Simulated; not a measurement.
# Charge state 0 of H_C in SiC (P6_3mc), part 2 of 2

One charge state (0) of a hydrogen on a lattice site in SiC (P6_3mc), run in a cell of 108 host atoms with 1 C taken out and 1 H put in.

Plane-wave PAW DFT, r2SCAN; relaxation and single points of a defect supercell.

So far: The starting structure; Geometry, r2SCAN.

### Step 2. Geometry, r2SCAN (continued)

Level of this step: plane-wave PAW DFT, r2SCAN; relaxation of all atoms of a defect supercell; PAW set soft_1.

The steps of the relaxation:

| step | energy less that of the first step (eV) | largest force component (eV/Å) |
| --- | --- | --- |
| 1 | 0.0000 | 2.0999 |
| 2 | -2.4975 | 1.1329 |
| 3 | -3.3856 | 0.7079 |
| 4 | -3.5966 | 0.7864 |
| 5 | -3.9251 | 0.9570 |
| 6 | -4.0727 | 1.5039 |
| 7 | -4.1845 | 0.3317 |
| 8 | -4.2117 | 0.3152 |
| 9 | -4.2657 | 0.6200 |
| 10 | -4.3168 | 0.4386 |
| 11 | -4.4094 | 0.1894 |
| 12 | -4.4176 | 0.1557 |
| 13 | -4.4224 | 0.0467 |
| 14 | -4.4229 | 0.0120 |

The atoms that moved most (Å, from the sites as typed, ahead of the random displacement, the mean shift of all atoms taken out):

| atom | dx | dy | dz | length |
| --- | --- | --- | --- | --- |
| H59 | -0.661 | 0.379 | -0.548 | 0.938 |
| Si89 | -0.052 | 0.031 | 0.217 | 0.225 |
| Si51 | 0.177 | -0.101 | -0.080 | 0.219 |
| C92 | -0.080 | 0.046 | 0.119 | 0.151 |
| C57 | 0.100 | -0.057 | -0.092 | 0.147 |
| Si53 | -0.109 | -0.023 | -0.060 | 0.126 |
| Si101 | -0.033 | 0.104 | -0.057 | 0.123 |
| Si49 | 0.062 | -0.036 | -0.042 | 0.083 |

The largest force component ends at 0.0120 eV/Å, within the tolerance of 0.02 eV/Å. The energy fell by 4.42 eV, counted from the randomly displaced start.

Neighbours of H59 at the end:

| atom | distance (Å) |
| --- | --- |
| Si53 | 1.631 |
| Si101 | 1.635 |
| Si89 | 2.483 |
| Si51 | 2.546 |
| C23 | 2.547 |
| C71 | 2.550 |
| C56 | 2.558 |
| C104 | 2.559 |

### Step 3. Levels and charges at this geometry

Defect states can disperse in a cell of this size, so the energy is taken again at a 2×2×2 shifted mesh, on the relaxed structure. This run also reports how far each state near the gap is spread, and the spin density at the nuclei.

The sampling is now a 2×2×2 shifted mesh.

Input file q0_M1.point/input.yaml:

```yaml
crystal:
  checkpoint: "../q0_M1.relax.run"
  host: checkpoint
basis:
  ecutwfc: 500
  xc_grid: 2
hamiltonian:
  xc: r2scan
  pseudopotentials: { kind: paw, paw: { folder: soft_1 } }
kpoints:
  mp_grid: { grid: [2, 2, 2], shift: [0.5, 0.5, 0.5] }
magnetization:
  spin_polarized: true
  initial_magnetization: 1
  spin_locking: { lock_magnetization: hard }
scf:
  occupations: { method: fermi_dirac, width: 0.01 }
  max_iter: 100
output:
  forces: true
  eigenvalues: true
  charged_corrections:
    epsilon: [7.09, 7.09, 7.35]
    static_epsilon: [10.43, 10.43, 10.95]
    defect_position: [0.555556, 0.444444, 0.541528]
  eigenstates: { localisation: true }
  populations: true
  efg: {}
checkpoint:
  read: "../q0_M1.relax.run"
  write: "../q0_M1.point.run"
  compress: false
  write_wavefunctions: false
  write_every: 100000
```

Launch:

```sh
$ dft run input.yaml --threads 4 --pin off --max-ram 15073MiB --backend cpu --events-out ev --progress --plain --runs-dir out
```

Numbers of over 12 decimals in the logs are rounded to 6 here.

The program printed:

```text
[...]
crystal.checkpoint: the structure is that of <dir>, a `relax` run, at its step 14: its result, under r2scan at a charge of 0 e; 108 atoms read, 0 with a starting moment; crystal.structure_sha256 for this input is
[...]
Crystal: 108 atoms, lattice volume = 1116.095 Å³
Basis set: ecut = 500 eV, 28399 PW (Γ), exchange–correlation on 144×144×240 points (8 copies of the dense FFT grid, shifted against one another)
Bands: 323, of which v1, the nominal top of the filled ones, is band 215 counted from 1 (214 counted from 0)
Symmetry: 1 space group operations
[...]
k-points: 4 of 8 (time reversal used)
[...]
Stability of the state it starts from, as read at its close in the collinear treatment: not read, because the mixer in use, unlike msr1, does not test its closes by its own steps (another_mixer); its run was given moments
Starting moments: Σ|m| = 1 μB on 108 of 108 sites; this step starts from the density that it was given
[...]
SCF iter  11: F=-47891.238393 eV  HF=-47891.238393 eV  |F-HF|=1.38e-9  |Δ(HF+E_count)|=   5.59e-9  Δρ=4.20e-7 (↑4.18e-7 ↓4.20e-7)  dr2=5.45e-9  dr2_τ=2.53e-11  dr2_m=9.35e-11  M=1.000 μB ∫|m|=1.162 μB  ethr=4.02e-12  ⟨swp⟩=3.0  Hψ=5880  notcnv=0
SCF 1 converged in 11 iterations: F = -47891.238393 eV  dr2 = 5.45e-9
[...]
this state was not tested for a lower state beside it, because the mixer in use, unlike msr1, does not test its closes by its own steps (another_mixer; see scf.mixing.algorithm and scf.lower_state_search)
SCF converged after 11 iterations
Magnetization: 1.0000 μB (215.0000 up, 214.0000 down)
Absolute magnetization: 1.1656 μB (∫|ρ↑−ρ↓|, with the PAW one-centre terms)
[...]
Per-site moments (μB) at R_I (Å): [(-2.5694610258861655e-5, 0.776919), (0.000967168, 0.773069), (0.000337429, 0.775078), [... 105 left out ...]
Free energy (F): -47891.238393 eV
[...]
Internal energy: -47891.238393 eV  (E = F + TS)
E sigma→0 (E₀):  -47891.238393 eV
Fermi energy:    11.355921 (↑ 11.507457, ↓ 10.605945) eV
[...]
--- Forces (eV/Å), atoms counted from 1 ---
  atom   1  Si     0.04445414    -0.02495333     0.03609219
  atom   2  Si    -0.06309096     0.03743313     0.00965732
  [... 8 atoms left out ...]
  atom  11  C     -0.02308981    -0.15985347     0.06106333
  [... 35 atoms left out ...]
  atom  47  C     -0.04046051     0.04876466    -0.00892810
  [... 3 atoms left out ...]
  atom  51  Si    -0.02056025    -0.00092140     0.05600681
  [... 1 atom left out ...]
  atom  53  Si     0.00126274     0.12730791    -0.05445776
  [... 3 atoms left out ...]
  atom  57  C     -0.03420179     0.02159972    -0.07288651
  [... 1 atom left out ...]
  atom  59  H      0.01703796    -0.01230471    -0.01032286
  [... 29 atoms left out ...]
  atom  89  Si     0.00745520    -0.02032172    -0.03806657
  [... 2 atoms left out ...]
  atom  92  C      0.03714579    -0.03053611    -0.02274015
  [... 8 atoms left out ...]
  atom 101  Si    -0.10433681    -0.06011756    -0.06719712
  [... 5 atoms left out ...]
  atom 107  C      0.12967958     0.10005696     0.05316457
  [... 1 atom left out ...]
  max |Σ_I F_I| component: 5.60e-2 eV/Å
--- PAW observables at the nuclei: V_zz in 10²¹ V/m², potentials from the cell's mean, atoms counted from 1 ---
  [... 20 lines on atoms farther from the defect left out ...]
  atom  11  C  V_zz =    -0.344224   η = 0.6955   by run symmetry: allowed
            electrostatic potential = -418.320662 V   contact ρ = 865.591036 e/Å³   contact ρ_s (e/Å³): all electrons +0.245058, valence +0.276846
  [... 70 lines on atoms farther from the defect left out ...]
  atom  47  C  V_zz =    -0.231329   η = 0.4853   by run symmetry: allowed
[...]
atom  51  Si V_zz =    -2.066095   η = 0.5743   by run symmetry: allowed
[...]
atom  53  Si V_zz =    +1.927863   η = 0.2576   by run symmetry: allowed
[...]
atom  57  C  V_zz =    +1.280192   η = 0.2001   by run symmetry: allowed
[...]
atom  59  H  V_zz =    +1.278447   η = 0.0143   by run symmetry: allowed
[...]
atom  89  Si V_zz =    -2.294052   η = 0.5506   by run symmetry: allowed
[...]
atom  92  C  V_zz =    +1.434881   η = 0.1252   by run symmetry: allowed
[...]
atom 101  Si V_zz =    +1.920750   η = 0.2530   by run symmetry: allowed
[...]
atom 107  C  V_zz =    -0.339373   η = 0.6971   by run symmetry: allowed
[...]
--- Band table (eV; the first three rows and the last of 8) ---
[...]
[... further k-points left out ...]
--- Löwdin populations: 108 sites ---
  site symbol       q [e]    m [muB]
     0     Si      2.9326    -0.0000
     1     Si      2.9296     0.0036
  [... 8 atoms left out ...]
    10      C      4.9625     0.0454
  [... 35 atoms left out ...]
    46      C      4.9664     0.0209
  [... 3 atoms left out ...]
    50     Si      3.2700     0.0212
  [... 1 atom left out ...]
    52     Si      3.1585     0.3365
  [... 3 atoms left out ...]
    56      C      4.9230    -0.0012
  [... 1 atom left out ...]
    58      H      1.1245    -0.0342
  [... 29 atoms left out ...]
    88     Si      3.2753     0.0246
  [... 2 atoms left out ...]
    91      C      4.9291    -0.0023
  [... 8 atoms left out ...]
   100     Si      3.1609     0.3426
  [... 5 atoms left out ...]
   106      C      4.9625     0.0456
  [... 1 atom left out ...]
  spilling = 0.010257 (of n_electrons = 429.000000)
```

The job ended after 7.6 min (4 threads of Arm Neoverse V2, shared host; peak memory 9.1 GiB).

Under r2SCAN at a 2×2×2 shifted mesh the largest force component on this structure is 0.16 eV/Å, so it isn't at rest in these settings.

From eigenstates.tsv, first k-point; energies on the run's zero. The participation number counts the atoms that a state is spread over, of 108; bands count from 0.

| spin | band | energy (eV) | occupation | participation | largest share on | share |
| --- | --- | --- | --- | --- | --- | --- |
| down | 208 | 8.639 | 1.00 | 70.9 | C68 | 0.03 |
| down | 209 | 8.737 | 1.00 | 72.7 | C8 | 0.03 |
| down | 210 | 8.821 | 1.00 | 71.7 | C31 | 0.03 |
| down | 211 | 8.890 | 1.00 | 68.6 | C81 | 0.03 |
| down | 212 | 9.030 | 1.00 | 76.6 | C108 | 0.02 |
| down | 213 | 9.682 | 1.00 | 14.8 | Si51 | 0.15 |
| down | 214 | 11.530 | 0.00 | 13.3 | Si101 | 0.15 |
| down | 215 | 12.067 | 0.00 | 39.6 | Si89 | 0.09 |
| down | 216 | 12.209 | 0.00 | 91.0 | Si52 | 0.02 |
| down | 217 | 12.325 | 0.00 | 65.2 | Si89 | 0.06 |
| down | 218 | 12.532 | 0.00 | 82.6 | Si75 | 0.02 |
| up | 209 | 8.727 | 1.00 | 72.7 | C8 | 0.03 |
| up | 210 | 8.812 | 1.00 | 72.3 | C31 | 0.03 |
| up | 211 | 8.885 | 1.00 | 68.0 | C81 | 0.03 |
| up | 212 | 9.023 | 1.00 | 76.2 | C12 | 0.02 |
| up | 213 | 9.619 | 1.00 | 15.9 | Si89 | 0.14 |
| up | 214 | 10.508 | 1.00 | 12.2 | Si101 | 0.16 |
| up | 215 | 11.952 | 0.00 | 23.8 | Si89 | 0.12 |
| up | 216 | 12.194 | 0.00 | 96.0 | Si52 | 0.02 |
| up | 217 | 12.268 | 0.00 | 83.7 | Si89 | 0.04 |
| up | 218 | 12.493 | 0.00 | 89.1 | Si51 | 0.03 |
| up | 219 | 12.547 | 0.00 | 85.3 | Si51 | 0.04 |

Under r2SCAN at the first k-point of a 2×2×2 shifted mesh, the highest filled state is spin up, spread over 12 of 108 atoms, and the lowest empty one, 1.02 eV above it, is spin down, spread over 13 of 108 atoms.

Löwdin populations of the atoms near the centre, and their excess over far atoms of the same element, which can also hold differences between inequivalent host sites (the log counts sites from 0):

| atom | distance from the centre (Å) | electrons | excess |
| --- | --- | --- | --- |
| H59 | 0.94 | 1.125 | - |
| Si89 | 1.77 | 3.275 | 0.332 |
| Si51 | 1.82 | 3.270 | 0.326 |
| Si53 | 2.01 | 3.158 | 0.215 |
| Si101 | 2.01 | 3.161 | 0.217 |
| C57 | 2.93 | 4.923 | -0.052 |
| C92 | 2.94 | 4.929 | -0.046 |
| C11 | 3.07 | 4.963 | -0.013 |

The largest moments in the atoms' spheres: Si101 0.05, Si53 0.04, C107 0.04, C11 0.04, C47 0.01, H59 0.01 μB.

Contact couplings A = (2/3) μ0 ge μB gN μN ρs / (2S h), for each element's most abundant magnetic isotope:

| atom | isotope | distance from the centre (Å) | contact spin density (e/Å³) | A (MHz) |
| --- | --- | --- | --- | --- |
| Si101 | 29Si | 2.01 | 2.31 | -303.9 |
| Si53 | 29Si | 2.01 | 2.25 | -296.8 |
| H59 | 1H | 0.94 | -0.114 | -75.4 |
| Si5 | 29Si | 4.74 | 0.391 | -51.5 |
| C107 | 13C | 3.08 | 0.248 | 41.3 |
| C11 | 13C | 3.07 | 0.245 | 40.8 |
| Si77 | 29Si | 4.72 | 0.137 | -18.0 |
| Si17 | 29Si | 4.72 | 0.133 | -17.5 |
| C47 | 13C | 3.09 | 0.0743 | 12.4 |
| C71 | 13C | 3.12 | 0.0740 | 12.3 |

From the caveats of place-levels on the r2SCAN run of this state at a 2×2×2 shifted mesh, each cut to its opening words:

- charge 0 (1 μB): its sublattices stand up to 0.0367 Å off the host's, which by the two runs' forces adds about +0.02 eV to its energy against the host's, and moves the band [...]
- charge 0 (1 μB): flagged: stability check not made

### Step 4. Outcome

| Item | Value |
| --- | --- |
| charge | 0 |
| total moment | 1.00 μB, locked in the input |
| energy gained in the first finished relaxation of this state as set up | 4.42 eV, from the randomly displaced start |
| largest displacement from the ideal sites | 0.94 Å |
| neighbours of H59 | Si 1.63, Si 1.64, Si 2.48, Si 2.55, C 2.55, C 2.55, C 2.56, C 2.56 Å |
| move of H59 off its site | 0.94 Å |
| highest filled state at the first k-point | spin up, spread over 12 of 108 atoms |
| lowest empty state at the first k-point | 1.02 eV above it, spin down, spread over 13 of 108 atoms |

In words: At charge 0 the cell relaxes by 4.42 eV from its start (a figure that depends in part on that start) in its first finished relaxation; after the last one (r2SCAN) atoms stand up to 0.94 Å from the ideal sites; at the first k-point the highest filled state is spread over 12 of 108 atoms and the lowest empty one lies 1.02 eV above it. place-levels (r2SCAN) holds charge 0 at 1 μB, and puts (+1/0) at 1.52 eV and (0/−1) at 2.22 eV above the valence top, with a gap of 2.37 eV. The energy fell by 4.423 eV from the randomly displaced start; against the sites as typed, H59 ends farthest off, by 0.94 Å, once the mean shift is taken out. H59 ends 0.94 Å from where it was put, so the defect's name tells the start alone. Keep in mind: r2SCAN makes the gap too small and tends to spread out bound carriers; force components of up to 0.16 eV/Å remain in a run at the final settings.

[Logs are printed without paths, hosts, clocks, repeated set-up lines and the standing remarks that a program may print on its own settings, such as how far it seeks lower states.]

[Hosts, paths, dates, database ids (printed as entryN), source tags and the programs' standing remarks are cut or masked in the printed files.]

[A defect's name tells the site on which it was built; relaxed atoms can leave that site.]

[For some hosts the program warned that the k-mesh of the response run may be too coarse for force constants and the static dielectric constant; such warnings are not shown here.]
